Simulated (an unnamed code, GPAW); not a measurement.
# Optical response of a layer of SnSeO (model structure)

A sheet has no bulk dielectric constant, so the results for SnSeO (model structure) are given per area. The structure is a model built here, which may or may not match a known phase. The cell is first relaxed with the unnamed code.

Main program and level: GPAW 26.7.0; DFT, revPBE, plane-wave PAW (GPAW data sets), scalar-relativistic, RPA, optical limit.

Report form: the programs' logs are mostly left out.

### 1. Set-up

The cell holds 3 atoms: 1 Sn, 1 Se and 1 O. Cell: a = 3.398 Å, b = 3.398 Å, c = 29.285 Å, α = 90.0°, β = 90.0°, γ = 120.0°. All S replaced by O in a single layer of SnSeS. Vacuum lies along c. The height across the vacuum is the one that the program set for its solve, not the one typed.

### 2. Relaxation

Spectra hang on bond lengths, so the cell is first brought to its minimum.

This step: DFT, revPBE, plane-wave PAW, default files, scalar-relativistic, relaxation (unnamed code).

Contents of input.yaml:

```yaml
crystal:
  lattice:
    - [3.3976117298, 2.9e-09, 0.0]
    - [-1.6988058674, 2.9424180687, 0.0]
    - [0.0, 0.0, 19.0352208]
  atoms:
    - { symbol: Sn, position: [0.3333333333, 0.6666666667, 0.49653545] }
    - { symbol: Se, position: [0.0, 0.0, 0.57203853] }
    - { symbol: O, position: [0.6666666667, 0.3333333333, 0.42796147] }
  periodic: [true, true, false]
kpoints:
  mp_grid: { grid: [8, 8, 1] }
scf:
  occupations: { method: fermi_dirac, width: 0.05 }
hamiltonian:
  xc: revpbe
output:
  forces: true
  stress: true
relax:
  f_tol: 0.02
  max_steps: 50
  cell: {}
```

Run with:

```sh
> dft run input.yaml --threads 1 --pin off --max-ram 4096MiB --backend cpu --events-out ev --progress --plain --runs-dir out
```

Run time: 50 s. Hardware: 1 thread of Arm Neoverse V1, shared host; peak memory 0.47 GiB.

With the open boundary the program solves in a cell lengthened to 29.3 Å along the normal; volumes below are of that cell.

The steps of the relaxation:

```
step  energy less that of the first step (eV)  largest force component (eV/Å)  volume (Å³)
   1                                   0.0000                          7.2039       292.77
   2                                  -1.1238                          0.4768       296.98
   3                                  -1.2326                          0.4290       320.16
   4                                  -1.2420                          0.1556       321.52
   5                                  -1.2431                          0.0291       321.71
   6                                  -1.2432                          0.0007       321.75
  7*                                  -1.2578                          0.0020       321.75
   8                                  -1.2577                          0.0010       323.18
  9*                                  -1.2581                          0.0012       323.18
```

Relaxation steps marked * repeat the geometry before them on a plane-wave basis chosen anew for their cell, so energy and pressure can jump there.

Forces are held to the 6 operations that the run works with; a distortion that breaks them can't arise in this run.

```
cell as run  before  after  change
      a (Å)   3.398  3.570  +5.1 %
      b (Å)   3.398  3.570  +5.1 %
```

The atoms that moved most (Å, along periodic axes as changes of fractional coordinates times the final cell, across vacuum about the mean position):

```
atom     dx     dy      dz  length
 Sn1  0.000  0.000  -0.213   0.213
  O3  0.000  0.000   0.174   0.174
 Se2  0.000  0.000   0.039   0.039
```

The relaxed structure:

```xyz
3
Lattice="3.5697 0.0000 0.0000 -1.7849 3.0915 0.0000 0.0000 0.0000 29.2851" Properties=species:S:1:pos:R:3
Sn    0.0000    2.0610    9.2383
Se    0.0000    0.0000   10.9281
O     1.7849    1.0305    8.3205
```

The relaxation ends with a largest force component of 0.0012 eV/Å.

### 3. Ground state

The self-consistent density comes first; it also tells whether there is a gap, which decides the occupations and the need for a Drude term.

This step: DFT, revPBE, plane-wave PAW (GPAW data sets), scalar-relativistic, ground state (GPAW 26.7.0).

The cell differs from the one that the last finished run ended in (c 29.285 → 19.035 Å).

Contents of gs.py:

```python
from ase import Atoms
from ase.dft.bandgap import bandgap
from gpaw import GPAW, PW, FermiDirac

atoms = Atoms(['Sn', 'Se', 'O'],
              cell=[[3.569701255028, 0.000000003059, 0.000000000000],
                    [-1.784850630163, 3.091451969246, 0.000000000000],
                    [0.000000000000, 0.000000000000, 19.035220800000]],
              scaled_positions=[[0.333333333333, 0.666666666667, 0.479724673700],
                                [1.000000000000, 0.000000000000, 0.568494436200],
                                [0.666666666667, 0.333333333333, 0.431505563800]],
              pbc=[True, True, False])
atoms.calc = GPAW(mode=PW(500), xc='revPBE', kpts={'size': (7, 7, 1), 'gamma': True},
                  occupations=FermiDirac(0.05), maxiter=150, txt='gs.txt')
print('energy (eV)', atoms.get_potential_energy())
print('Fermi level (eV)', atoms.calc.get_fermi_level())
print('valence electrons', atoms.calc.get_number_of_electrons())
print('gap (eV)', bandgap(atoms.calc, output=None)[0])
print('direct gap (eV)', bandgap(atoms.calc, direct=True, output=None)[0])
atoms.calc.write('gs.gpw')
```

Run with:

```sh
> OMP_NUM_THREADS=1 python gs.py
```

Read-outs, printed or worked out from the files:

| Property | Result |
| --- | --- |
| energy | -13.41 eV |
| Fermi energy | -2.210 eV |
| electrons | 26 |

There are states at the Fermi level within the smearing, so the occupations stay smeared and the carriers get a Drude term.

### 4. Bands for the response

The response needs many more empty bands than the density does.

This step: DFT, revPBE, plane-wave PAW (GPAW data sets), scalar-relativistic, bands at fixed density (GPAW 26.7.0).

Contents of nscf.py:

```python
from ase.dft.bandgap import bandgap
from gpaw import GPAW, FermiDirac

calc = GPAW('gs.gpw').fixed_density(kpts={'size': (30, 30, 1), 'gamma': True}, nbands=55, convergence={'bands': 49},
                                    occupations=FermiDirac(0.05), txt='nscf.txt')
print('gap (eV)', bandgap(calc, output=None)[0])
print('direct gap (eV)', bandgap(calc, direct=True, output=None)[0])
print('top band over the Fermi level (eV)', min(calc.get_eigenvalues(kpt=k)[48] for k in range(len(calc.get_ibz_k_points()))) - calc.get_fermi_level())
calc.write('full.gpw', mode='all')
```

Run with:

```sh
> OMP_NUM_THREADS=1 python nscf.py
```

### 5. Dielectric function, RPA

Transitions between filled and empty bands, summed over the zone, give the optical response, so mesh, band count and broadening shape it.

The induced potential is part of this response.

This step: DFT, revPBE, plane-wave PAW (GPAW data sets), scalar-relativistic, RPA, optical limit (GPAW 26.7.0).

Contents of df.py:

```python
from gpaw.response.df import DielectricFunction

df = DielectricFunction('full.gpw', frequencies={'type': 'nonlinear', 'domega0': 0.03, 'omega2': 8},
                        ecut=50,
                        eta=0.05,
                        nbands=49,
                        truncation='2D',
                        rate=0.03,
                        txt='df.txt')
for direction in ['x', 'z']:
    df.get_polarizability(xc='RPA', direction=direction, filename=f'df_{direction}.csv')
```

Run with:

```sh
> OMP_NUM_THREADS=1 python df.py
```

Some rows of df_x.csv (energy; Re and Im without local fields; Re and Im with them):

```text
0.000000, 569.712035, -0.000000, 569.300307, -0.000000
0.460735, -1.503233, 3.942581, -1.846903, 3.957239
0.943989, 1.575444, 0.799246, 1.189359, 0.798278
1.451455, 3.447870, 0.551476, 2.902334, 0.510064
1.984998, 2.515746, 1.294701, 2.232241, 1.172803
2.546682, 3.479674, 1.606004, 3.099224, 1.259041
3.138794, 2.703438, 1.793081, 2.641370, 1.728163
3.763875, 4.752278, 2.064989, 4.172398, 1.834975
4.424758, 2.180065, 6.717307, 2.224968, 5.851673
5.124608, -1.256743, 6.402440, -0.497405, 5.961435
5.866977, -0.043690, 3.654724, -0.078956, 3.061558
6.655862, -1.681014, 3.121300, -1.223913, 3.229197
7.495775, -1.117633, 2.226215, -0.978859, 2.090721
8.391833, -0.665267, 1.485350, -0.730808, 1.198726
9.349861, -1.025595, 1.246649, -0.949877, 1.141904
10.376517, -0.676896, 1.332171, -0.459947, 1.123853
11.479449, -0.988569, 0.704104, -0.860650, 0.710696
12.667487, -0.782576, 0.508512, -0.712711, 0.475965
13.950874, -0.827924, 0.499840, -0.569160, 0.570409
```

The absorbance of the free sheet, E ∥ x has structure finer than the step of the table below, so its rows give means over 0.5 eV, whole bins alone (the curve runs from 0.305 to 15.0 eV). Peaks (eV: height): 4.33: 14.4, 5.08: 16.4, 6.44: 14.2, 8.03: 8.68, 8.70: 8.30, 10.66: 9.40.

Sum at mesh points, not converged in k. Absorbance of the free sheet, E ∥ x against photon energy; means over each step:

```
photon energy (eV)  absorbance of the free sheet, E ∥ x (%)
               1.0                                    0.521
               1.5                                    0.816
               2.0                                     1.47
               2.5                                     1.89
               3.0                                     3.00
               3.5                                     2.76
               4.0                                     7.11
               4.5                                     12.8
               5.0                                     14.0
               5.5                                     10.2
               6.0                                     9.99
               6.5                                     12.3
               7.0                                     10.1
               7.5                                     8.56
               8.0                                     7.75
               8.5                                     7.07
               9.0                                     7.70
               9.5                                     6.03
              10.0                                     5.98
              10.5                                     8.12
              11.0                                     6.02
              11.5                                     4.84
              12.0                                     5.22
              12.5                                     4.18
              13.0                                     4.11
              13.5                                     4.32
              14.0                                     4.33
              14.5                                     3.77
```

The Im polarisability per area has structure finer than the step of the table below, so its rows give means over 0.5 eV, whole bins alone (the curve runs from 0.305 to 15.0 eV). Peaks (eV: height): E ∥ x 1.77: 1.86, 3.02: 1.82, 4.33: 6.14, 5.08: 6.14, 6.44: 4.07; E ∥ z 10.81: 0.132, 14.31: 0.280.

Sum at mesh points, not converged in k. The Im polarisability per area by photon energy; means over each step:

```
photon energy (eV)  E ∥ x (Å)  E ∥ z (Å)
               1.0      0.869     6.9e-4
               1.5      0.825     7.6e-4
               2.0       1.20    0.00276
               2.5       1.20     0.0111
               3.0       1.62     0.0221
               3.5       1.27     0.0150
               4.0       3.02     0.0122
               4.5       5.17     0.0114
               5.0       5.15     0.0143
               5.5       3.29     0.0269
               6.0       2.91     0.0417
               6.5       3.43     0.0331
               7.0       2.52     0.0413
               7.5       1.97     0.0545
               8.0       1.65     0.0641
               8.5       1.41     0.0950
               9.0       1.46     0.0972
               9.5       1.07     0.0912
              10.0       1.00      0.109
              10.5       1.33      0.123
              11.0      0.919      0.127
              11.5      0.697      0.115
              12.0      0.721      0.117
              12.5      0.549      0.102
              13.0      0.518      0.156
              13.5      0.526      0.181
              14.0      0.508      0.222
              14.5      0.425      0.254
```

### 6. Outcome

What this shows: At this level (revPBE, RPA) the SnSeO sheet is metallic or nearly so and absorbs 0.9 % of green light at normal incidence. The carriers' damping of 0.03 eV is typed, not computed; it shapes the response at the lowest energies. Spin-orbit coupling is left out although heavy atoms are present. GPAW gives the polarisability directly, with the Coulomb interaction cut off across the sheet. In this version of GPAW the matrix elements of the optical limit are incomplete, which can lower ε − 1 by up to a tenth where first-row anions or d states rule, and shift it by more in d metals. GPAW's carrier term has the form −ωp²/(ω + i·rate)², which damps like twice the rate and fails at low energy, so the curves leave the lowest energies out. The sum runs over mesh points 0.07 Å⁻¹ apart with no interpolation, so peaks are partly noise of the mesh, and the Drude plasma energy, a sum over the Fermi surface, isn't converged.

[Machine, clock and banner lines and Python warnings are left out of the logs.]

[Logs are printed without paths, hosts, clocks, repeated set-up lines and the standing remarks that a program may print on its own settings, such as how far it seeks lower states.]

[Hosts, paths, dates, database ids (printed as entryN), source tags and the programs' standing remarks are cut or masked in the printed files.]
